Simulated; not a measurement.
# Calculated records

Some values are withheld and marked by numbers in brackets.

```
! title: Monolayer SrBi2O4: surface electronic structure
! method: DFT, LDA, plane-wave PAW, default files, scalar-relativistic (and 1 further level or step)
! program: unnamed code
! settings of one run: cutoff 420 eV, 6×6×1 k-mesh, Fermi-Dirac occupations, smearing width 0.02 eV, photon energies (21.2, 150, 600, 1486.7, 5414.7) eV, gaussian fwhm 0.45 eV, lorentzian fwhm at zero 0.05 eV, lorentzian slope 0.08 eV per eV, sample temperature 20 K, light linear, emission gaussian fwhm 0.5 eV, DOS method Gaussian, spectral half width 0.1 eV, supercell matrix ([1, 0, 0], [0, 1, 0], [0, 0, 1]), primitive lattice ([4.225326, 0.0, 0.0], [0.0, 5.619725, 0.0], [0.0, 0.0, 21.637225]) Å, paw, PAW set soft 2
! cost: 4 runs, 5.1 min in all on 4 threads of Arm Neoverse V1, shared host (the runs of this entry)
! notes: The program’s warnings: xc potential rough in thin density. Spin–orbit coupling is left out, which matters for the heavy atoms here. The affinity uses the Kohn–Sham gap, which is too small, so the true affinity is lower and the true ionisation potential usually higher.
! ionisation potential: [1]
! electron affinity (Kohn–Sham): 1.68 eV
CELL_PARAMETERS angstrom
4.22533 0.00000 0.00000
0.00000 5.61972 0.00000
0.00000 0.00000 21.63723
ATOMIC_POSITIONS crystal
Bi 0.00000 0.62995 0.65772
O 0.00000 0.99491 0.63565
O 0.50000 0.73463 0.63701
Bi 0.50000 0.12436 0.62533
O 0.00000 0.46557 0.57380
O 0.50000 0.08357 0.53306
Sr 0.50000 0.65417 0.51772
Sr 0.00000 0.19222 0.48228
O 0.00000 0.76282 0.46694
O 0.50000 0.38082 0.42620
Bi 0.00000 0.72202 0.37467
O 0.00000 0.11176 0.36299
O 0.50000 0.85148 0.36435
Bi 0.50000 0.21644 0.34228
```

Q: Give the missing entries.

[1] ionisation potential (SrBi2O4): 4.92 eV. The valence top of monolayer SrBi2O4 lies 4.92 eV below the vacuum and the lowest empty level 1.68 eV.

[Logs are printed without paths, hosts, clocks, repeated set-up lines and the standing remarks that a program may print on its own settings, such as how far it seeks lower states.]

[Hosts, paths, dates, database ids (printed as entryN), source tags and the programs' standing remarks are cut or masked in the printed files.]

[Maps of the electrostatic potential energy from the program leave out the sawtooth potential of an applied field or a dipole correction, so their vacuum need not be flat; work functions include it.]
